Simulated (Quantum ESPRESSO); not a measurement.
# CdS (Hawleyite): what a setting does to the phonons

Wanted: convergence of the phonon frequencies of CdS (Hawleyite).

Program: Quantum ESPRESSO 7.5. Level of theory: DFT LDA, scalar-relativistic, plane waves, GBRV ultrasoft pseudopotentials. Results are calculated unless marked as measured.

This is a report of a sequence of runs, with most program output left out.

### 1. The structure

It takes space group F-43m (No. 216, cubic). The conventional cell has a = 5.833 Å, b = 5.833 Å, c = 5.833 Å, α = 90.00°, β = 90.00°, γ = 90.00°. Cd has 4 S at 2.53 Å nearest. Nearest to S lie 4 Cd at 2.53 Å. Farther neighbours and most contacts between anions are not listed.

Structure file:

```cif
data_structure
_symmetry_space_group_name_H-M 'P 1'
_symmetry_Int_Tables_number 1
_cell_length_a 4.1246
_cell_length_b 4.1246
_cell_length_c 4.1246
_cell_angle_alpha 60.000
_cell_angle_beta 60.000
_cell_angle_gamma 60.000
_cell_volume 49.62
loop_
_atom_site_label
_atom_site_type_symbol
_atom_site_fract_x
_atom_site_fract_y
_atom_site_fract_z
_atom_site_occupancy
Cd1 Cd 0.00000 0.00000 0.00000 1
S2 S 0.25000 0.25000 0.25000 1
```

### 2. A probe with smearing

Before anything dear is run, a loose run with smearing shows whether this is a metal and how far the cell is from rest.

The input, probe.in:

```
&control
   calculation = 'scf'
   prefix = 'x'
   outdir = './tmp'
   pseudo_dir = './pseudo'
   tprnfor = .true.
   tstress = .true.
   verbosity = 'high'
/
&system
   ibrav = 0
   nat = 2
   ntyp = 2
   ecutwfc = 40.0
   ecutrho = 240.0
   occupations = 'smearing'
   smearing = 'gaussian'
   degauss = 0.01
/
&electrons
   conv_thr = 1.0d-07
   mixing_beta = 0.7
   electron_maxstep = 100
/
ATOMIC_SPECIES
 Cd    112.4140  Cd.upf
 S      32.0600  S.upf
CELL_PARAMETERS angstrom
    -2.916500000    0.000000000    2.916500000
     0.000000000    2.916500000    2.916500000
    -2.916500000    2.916500000    0.000000000
ATOMIC_POSITIONS crystal
 Cd     0.000000000   0.000000000   0.000000000
 S      0.250000000   0.250000000   0.250000000
K_POINTS automatic
 6 6 6 0 0 0
```

Run with:

```sh
$ OMP_NUM_THREADS=1 mpirun -n 4 pw.x -nk 4 -in probe.in > probe.out
```

Elapsed: 3.8 s, on 4 MPI ranks of Intel Xeon Platinum 8259CL at 2.50GHz (Skylake/Cascade Lake), shared host; 14 s of CPU time.

This step gave:

* volume per atom: 24.81 Å³
* pressure: -2.372 GPa
* gap on the k-mesh: 0.8287 eV

A gap of 0.83 eV opens on this mesh, so the crystal is taken as an insulator; the start stands at -2.4 GPa.

### 3. Relaxing the cell and atoms

The relaxation runs at a cutoff a fifth above that of the response, since stress converges more slowly with the basis than frequencies do. Forces and stress are brought to rest with tight thresholds.

The input, relax.in:

```
&control
   calculation = 'vc-relax'
   prefix = 'x'
   outdir = './tmp'
   pseudo_dir = './pseudo'
   tprnfor = .true.
   tstress = .true.
   forc_conv_thr = 2.0d-05
   etot_conv_thr = 1.0d-07
   nstep = 40
/
&system
   ibrav = 0
   nat = 2
   ntyp = 2
   ecutwfc = 48
   ecutrho = 288.0
   occupations = 'fixed'
   nbnd = 11
/
&electrons
   conv_thr = 1.0d-11
   mixing_beta = 0.7
   electron_maxstep = 100
/
&ions
/
&cell
   press_conv_thr = 0.2
/
ATOMIC_SPECIES
 Cd    112.4140  Cd.upf
 S      32.0600  S.upf
CELL_PARAMETERS angstrom
    -2.916500000    0.000000000    2.916500000
     0.000000000    2.916500000    2.916500000
    -2.916500000    2.916500000    0.000000000
ATOMIC_POSITIONS crystal
 Cd     0.000000000   0.000000000   0.000000000
 S      0.250000000   0.250000000   0.250000000
K_POINTS automatic
 8 8 8 0 0 0
```

Run with:

```sh
$ OMP_NUM_THREADS=1 mpirun -n 4 pw.x -nk 4 -in relax.in > relax.out
```

Elapsed: 36 s, on 4 MPI ranks; 2.4 min of CPU time.

Relaxation path:

```
step  energy less that of the first step (eV)  largest force (eV/Å)  pressure (GPa)  volume (Å³)
   1                                   0.0000                0.0000           -2.32        49.62
   2                                  -0.0073                0.0000           -1.65        49.03
   3                                  -0.0132                0.0000           -0.57        48.16
   4                                  -0.0140                0.0000            0.03        47.72
   5                                  -0.0140                0.0000            0.00        47.74
   6                                  -0.0140                0.0000            0.00        47.74
   7                                  -0.0109                0.0000            0.12        47.74
```

```
conventional cell, symmetrised  before  after  change
                         a (Å)   5.833  5.759  -1.3 %
                         b (Å)   5.833  5.759  -1.3 %
                         c (Å)   5.833  5.759  -1.3 %
              volume (Å³/atom)   24.81  23.87  -3.8 %
```

Final coordinates:

```
Cd S
1.0
    -2.87932    0.00000    2.87932
     0.00000    2.87932    2.87932
    -2.87932    2.87932    0.00000
Cd S
1 1
Direct
  0.00000 0.00000 0.00000
  0.25000 0.25000 0.25000
```

The last row of the table of steps is pw.x's closing run on a basis chosen anew for the final cell, so its energy can jump.

Read from the output:

```
volume per atom   : 23.87 Å³
pressure          : 0.1160 GPa
gap on the k-mesh : 0.9089 eV
```

The volume changes by -3.8 % from the cell with which this run began.

### 4. Relaxation

A variable-cell run keeps the plane waves of its start, so its end shows a stress on a fresh basis; a second run from that cell removes it.

relax.in, as its differences from that of step 3:

```diff
@@ -34,5 +34,5 @@
 CELL_PARAMETERS angstrom
-    -2.916500000    0.000000000    2.916500000
-     0.000000000    2.916500000    2.916500000
-    -2.916500000    2.916500000    0.000000000
+    -2.879324884    0.000000000    2.879324884
+     0.000000000    2.879324884    2.879324884
+    -2.879324884    2.879324884    0.000000000
 ATOMIC_POSITIONS crystal
```

It took 29 s on 4 MPI ranks; 1.9 min of CPU time.

Little changed from the start: no atom moved by 0.005 Å and no cell edge by 0.1 %.

Numbers from this step:

```
volume per atom   : 23.91 Å³
pressure          : -0.003000 GPa
gap on the k-mesh : 0.9056 eV
```

### 5. Self-consistent run for the response

Perturbation theory inherits every error of the wavefunctions, so the threshold is set near the limit of the arithmetic. With a gap, occupations are fixed, which also allows the response to an electric field.

The input, scf.in:

```
&control
   calculation = 'scf'
   prefix = 'x'
   outdir = './tmp'
   pseudo_dir = './pseudo'
   tprnfor = .true.
   tstress = .true.
/
&system
   ibrav = 0
   nat = 2
   ntyp = 2
   ecutwfc = 40.0
   ecutrho = 240.0
   occupations = 'fixed'
   nbnd = 11
/
&electrons
   conv_thr = 1.0d-12
   mixing_beta = 0.7
   electron_maxstep = 100
/
ATOMIC_SPECIES
 Cd    112.4140  Cd.upf
 S      32.0600  S.upf
CELL_PARAMETERS angstrom
    -2.880990088    0.000000000    2.880990088
     0.000000000    2.880990088    2.880990088
    -2.880990088    2.880990088    0.000000000
ATOMIC_POSITIONS crystal
 Cd     0.000000000   0.000000000   0.000000000
 S      0.250000000   0.250000000   0.250000000
K_POINTS automatic
 8 8 8 0 0 0
```

Run with:

```sh
$ OMP_NUM_THREADS=1 mpirun -n 4 pw.x -nk 4 -in scf.in > scf.out
```

It took 6.1 s on 4 MPI ranks.

Read from the output:

| Item | Value |
| --- | --- |
| pressure | -0.021 GPa |
| gap on the k-mesh | 0.9054 eV |

The cell stands at -0.021 GPa, close enough for phonons.

### 6. Linear response at Γ

At q = 0 one unit cell holds all displacements; symmetry groups them into irreducible representations that are solved one by one. The response to a field gives ε∞ and the Born charges, which polar modes need.

The input, ph.in:

```
phonons
&inputph
   prefix = 'x'
   outdir = './tmp'
   fildyn = 'g.dyn'
   tr2_ph = 1.0d-18
   epsil = .true.
/
0.000000000000 0.000000000000 0.000000000000
```

Run with:

```sh
$ OMP_NUM_THREADS=1 mpirun -n 4 ph.x -nk 4 -in ph.in > ph.out
```

Elapsed: 64 s, on 4 MPI ranks.

Numbers from this step:

* miss of the charge sum rule: 0.01903 e
* largest acoustic frequency at the zone centre before the sum rule: -8.07 cm⁻¹
* highest optical zone-centre mode (no LO-TO term): 245.2 cm⁻¹
* lowest optical zone-centre mode: 245.2 cm⁻¹
* mean high-frequency dielectric constant: 7.677
* largest Born charge in size (third of the trace): 2.201 e

Born charge (rows field, columns displacement), before the sum rule (e), principal values of the symmetric part by kind of site:

```
atom  atoms with these values    low  middle   high   mean
 Cd1                        1   2.18    2.18   2.18   2.18
  S2                        1  -2.20   -2.20  -2.20  -2.20
```

In full for S2:

```
-2.20  0.00  0.00
 0.00 -2.20  0.00
 0.00  0.00 -2.20
```

High-frequency dielectric tensor:

```
7.68 0.00 0.00
0.00 7.68 0.00
0.00 0.00 7.68
```

The acoustic modes at Γ come out as far as 8.1 cm⁻¹ from zero, where they should vanish, a small numerical error; the Born charges miss their sum rule by 0.019 e, which is good.

### 7. Modes with the sum rule

A rigid shift of the crystal must cost nothing, but grids and finite bases break this; the acoustic sum rule is imposed before the matrix is diagonalised again. With Born charges the intensities follow, and the static dielectric tensor.

The input, dynmat.in:

```
&input
   fildyn = 'g.dyn'
   asr = 'simple'
   fileig = 'dynmat.eig'
   lperm = .true.
/
```

Run with:

```sh
$ dynmat.x -in dynmat.in > dynmat.out
```

It took 0.63 s on 1 thread.

This step gave:

| Quantity | Value |
| --- | --- |
| highest optical zone-centre mode (no LO-TO term) | 245.3 cm⁻¹ |
| lowest optical zone-centre mode | 245.3 cm⁻¹ |
| mean static dielectric constant | 10.97 |

Unit eigenvectors of the mass-weighted matrix after the sum rule; no LO-TO term. The modes at Γ (shares of kinetic energy by element, %):

```
mode  frequency (cm⁻¹)  symmetry  Cd %  S %
   1               0.0  acoustic    78   22
   2               0.0  acoustic    78   22
   3               0.0  acoustic    78   22
   4             245.3        T2    22   78
   5             245.3        T2    22   78
   6             245.3        T2    22   78
```

Displacements in mode 5 (245.3 cm⁻¹), the largest set to 1:
```
Cd1  0.00  0.00 -0.29
S2   0.00  0.00  1.00
```

Degenerate modes summed, no LO-TO term. Lines of the infrared spectrum (strongest = 100):

| position (cm⁻¹) | lines merged | label | IR intensity, relative |
| --- | --- | --- | --- |
| 245 | 3 | T2 | 100 |

Static dielectric tensor (ions relaxed, fixed cell):

```
10.97  0.00  0.00
 0.00 10.97  0.00
 0.00  0.00 10.97
```

The rule moves no optical mode by more than 0.2 cm⁻¹.

### 8. Modes along a direction of q (1 0 0)

A longitudinal polar mode sets up a macroscopic field that stiffens it; the term hangs on the direction from which q goes to zero.

The input, dynmat.in:

```
&input
   fildyn = 'g.dyn'
   asr = 'simple'
   fileig = 'dynmat.eig'
   q(1) = 1.0
   q(2) = 0.0
   q(3) = 0.0
/
```

Run with:

```sh
$ dynmat.x -in dynmat.in > dynmat.out
```

Elapsed: 0.63 s, on 1 thread.

This step gave:

```
highest mode moved by the LO-TO term : 293.2 cm⁻¹
```

Zone-centre frequencies as printed; negative means imaginary. Modes:

| mode | frequency (cm⁻¹) |
| --- | --- |
| 1 | 0 |
| 2 | 0 |
| 3 | 0 |
| 4 | 245.3 |
| 5 | 245.3 |
| 6 | 293.2 |

The field moves one mode, from 245 to 293 cm⁻¹; the others stay.

### 9. Self-consistent run for the response, k mesh 2×2×2

The response is a sum over the zone, so the k mesh is scanned at a fixed cell.

scf.in, as its differences from that of step 5:

```diff
@@ -33,2 +33,2 @@
 K_POINTS automatic
- 8 8 8 0 0 0
+ 2 2 2 0 0 0
```

Run with:

```sh
$ OMP_NUM_THREADS=1 mpirun -n 4 pw.x -nk 2 -in scf.in > scf.out
```

It took 3.2 s on 4 MPI ranks.

### 10. Linear response at Γ, k mesh 2×2×2

It starts from a fresh copy of the ground state of step 9.

ph.in, as its differences from that of step 6:

```diff
@@ -4,3 +4,3 @@
    outdir = './tmp'
-   fildyn = 'g.dyn'
+   fildyn = 's.dyn'
    tr2_ph = 1.0d-18
```

Run with:

```sh
$ OMP_NUM_THREADS=1 mpirun -n 4 ph.x -nk 2 -in ph.in > ph.out
```

Run time: 17 s. Hardware: 4 MPI ranks.

### 11. Ground state, k mesh 3×3×3

scf.in, as its differences from that of step 9:

```diff
@@ -33,2 +33,2 @@
 K_POINTS automatic
- 2 2 2 0 0 0
+ 3 3 3 0 0 0
```

Run with:

```sh
$ OMP_NUM_THREADS=1 mpirun -n 4 pw.x -nk 4 -in scf.in > scf.out
```

Elapsed: 3.9 s, on 4 MPI ranks; 15 s of CPU time.

### 12. Zone-centre response, k mesh 3×3×3

It starts from a fresh copy of the ground state of step 11.

ph.in is that of step 10.

Run with:

```sh
$ OMP_NUM_THREADS=1 mpirun -n 4 ph.x -nk 4 -in ph.in > ph.out
```

The job ended after 25 s (4 MPI ranks; 97 s of CPU time).

### 13. Self-consistent run for the response, k mesh 4×4×4

scf.in, as its differences from that of step 11:

```diff
@@ -33,2 +33,2 @@
 K_POINTS automatic
- 3 3 3 0 0 0
+ 4 4 4 0 0 0
```

Run with:

```sh
$ OMP_NUM_THREADS=1 mpirun -n 4 pw.x -nk 4 -in scf.in > scf.out
```

Run time: 4.1 s. Hardware: 4 MPI ranks; 16 s of CPU time.

### 14. Zone-centre response, k mesh 4×4×4

It starts from a fresh copy of the ground state of step 13.

ph.in is that of step 12.

Run with:

```sh
$ OMP_NUM_THREADS=1 mpirun -n 4 ph.x -nk 4 -in ph.in > ph.out
```

Wall time 29 s (4 MPI ranks).

### 15. Ground state, k mesh 6×6×6

scf.in, as its differences from that of step 13:

```diff
@@ -33,2 +33,2 @@
 K_POINTS automatic
- 4 4 4 0 0 0
+ 6 6 6 0 0 0
```

Run with:

```sh
$ OMP_NUM_THREADS=1 mpirun -n 4 pw.x -nk 4 -in scf.in > scf.out
```

It took 4.6 s on 4 MPI ranks.

### 16. Zone-centre response, k mesh 6×6×6

It starts from a fresh copy of the ground state of step 15.

ph.in is that of step 14.

Run with:

```sh
$ OMP_NUM_THREADS=1 mpirun -n 4 ph.x -nk 4 -in ph.in > ph.out
```

Run time: 41 s. Hardware: 4 MPI ranks; 2.7 min of CPU time.

### 17. Zone-centre response, k mesh 8×8×8

It starts from a fresh copy of the ground state of step 5.

ph.in is that of step 16.

The job ended after 66 s (4 MPI ranks).

The highest optical mode without the LO-TO term lies at 245.2 cm⁻¹, +0.1 from the run before.

### 18. Ground state, k mesh 12×12×12

scf.in, as its differences from that of step 15:

```diff
@@ -33,2 +33,2 @@
 K_POINTS automatic
- 6 6 6 0 0 0
+ 12 12 12 0 0 0
```

Run with:

```sh
$ OMP_NUM_THREADS=1 mpirun -n 4 pw.x -nk 4 -in scf.in > scf.out
```

Wall time 11 s (4 MPI ranks).

### 19. Zone-centre response, k mesh 12×12×12

It starts from a fresh copy of the ground state of step 18.

ph.in is that of step 17.

Run with:

```sh
$ OMP_NUM_THREADS=1 mpirun -n 4 ph.x -nk 4 -in ph.in > ph.out
```

Wall time 2.1 min (4 MPI ranks).

The highest optical mode without the LO-TO term lies at 245.2 cm⁻¹, +0.0 from the run before.

### 20. The series together: k divisions

No sum rule. Series, by row:

```
k divisions (longest)  mode 1 (cm⁻¹)  mode 2 (cm⁻¹)  mode 3 (cm⁻¹)  mode 4 (cm⁻¹)  mode 5 (cm⁻¹)  mode 6 (cm⁻¹)  mean ε∞  pressure (GPa)  CPU time (s)
                    2          -5.51          -5.51          -5.51          246.5          246.5          246.5    178.8            3.51          80.8
                    3          -7.19          -7.19          -7.19          244.8          244.8          244.8    37.34            0.81         112.1
                    4          -7.31          -7.31          -7.31          244.9          244.9          244.9    17.87            0.16           131
                    6          -8.12          -8.12          -8.12          245.1          245.1          245.1    9.486           -0.01         182.5
                    8          -8.07          -8.07          -8.07          245.2          245.2          245.2    7.677           -0.02           287
                   12          -8.04          -8.04          -8.04          245.2          245.2          245.2    6.891           -0.02         556.6
```

Shifts of the modes along the series. The frequency less that of the tightest run, optical mode 1 by k divisions:

```csv
k divisions,"frequency less that of the tightest run, optical mode 1 (cm⁻¹)"
2.00,1.28
3.00,-0.35
4.00,-0.28
6.00,-0.11
8.00,-0.03
12.00,0
```

The optical modes lie up to 1.3 cm⁻¹ from the reference run of the series, and 0.03 cm⁻¹ in the run next to it. These are the frequencies of ph.x before the sum rule.

### 21. What came out

- space group after relaxation: F-43m
- volume per atom: 23.9 Å³
- gap on the k-mesh: 0.905 eV
- highest optical zone-centre mode (no LO-TO term): 245.3 cm⁻¹
- highest mode moved by the LO-TO term (probably not converged in the k mesh): 293.2 cm⁻¹
- mean high-frequency dielectric constant (probably not converged in the k mesh): 7.68
- largest Born charge in size (third of the trace) (probably not converged in the k mesh): 2.20 e
- mean static dielectric constant (probably not converged in the k mesh): 11.0
- imaginary optical modes at the zone centre (no q mesh in this session): none
- shift between the two tightest values of k divisions: 0.030 cm⁻¹

**Reading.** The step to the tightest k divisions moves no mode (acoustic ones at Γ apart) by more than 0.05 cm⁻¹, and from k divisions 3 on these modes hold within 1 cm⁻¹ of the tightest run. Over the series in k divisions the highest listed mode runs from 244.8 to 246.5 cm⁻¹ and the CPU time spans a factor of 6.9. At the LDA level the optical modes of CdS (Hawleyite) at the zone centre (no LO-TO term) lie at 245 cm⁻¹. Along the directions run, the highest mode that the macroscopic field moves lies at 293 cm⁻¹. Lattice motion raises the mean dielectric constant from 7.677 to 10.97. ε∞, the Born charges and what follows from them are probably not converged in the k mesh. The Lyddane-Sachs-Teller relation holds: (ωLO/ωTO)² is 1.43 and ε₀/ε∞ is 1.43. These are harmonic frequencies at zero temperature: anharmonic shifts and linewidths and thermal expansion are left out.

[Host names and launcher messages were left out of these logs when they were recorded.]

[Logs are printed without paths, hosts, clocks, repeated set-up lines and the standing remarks that a program may print on its own settings, such as how far it seeks lower states.]

[Hosts, paths, dates, database ids (printed as entryN), source tags and the programs' standing remarks are cut or masked in the printed files.]
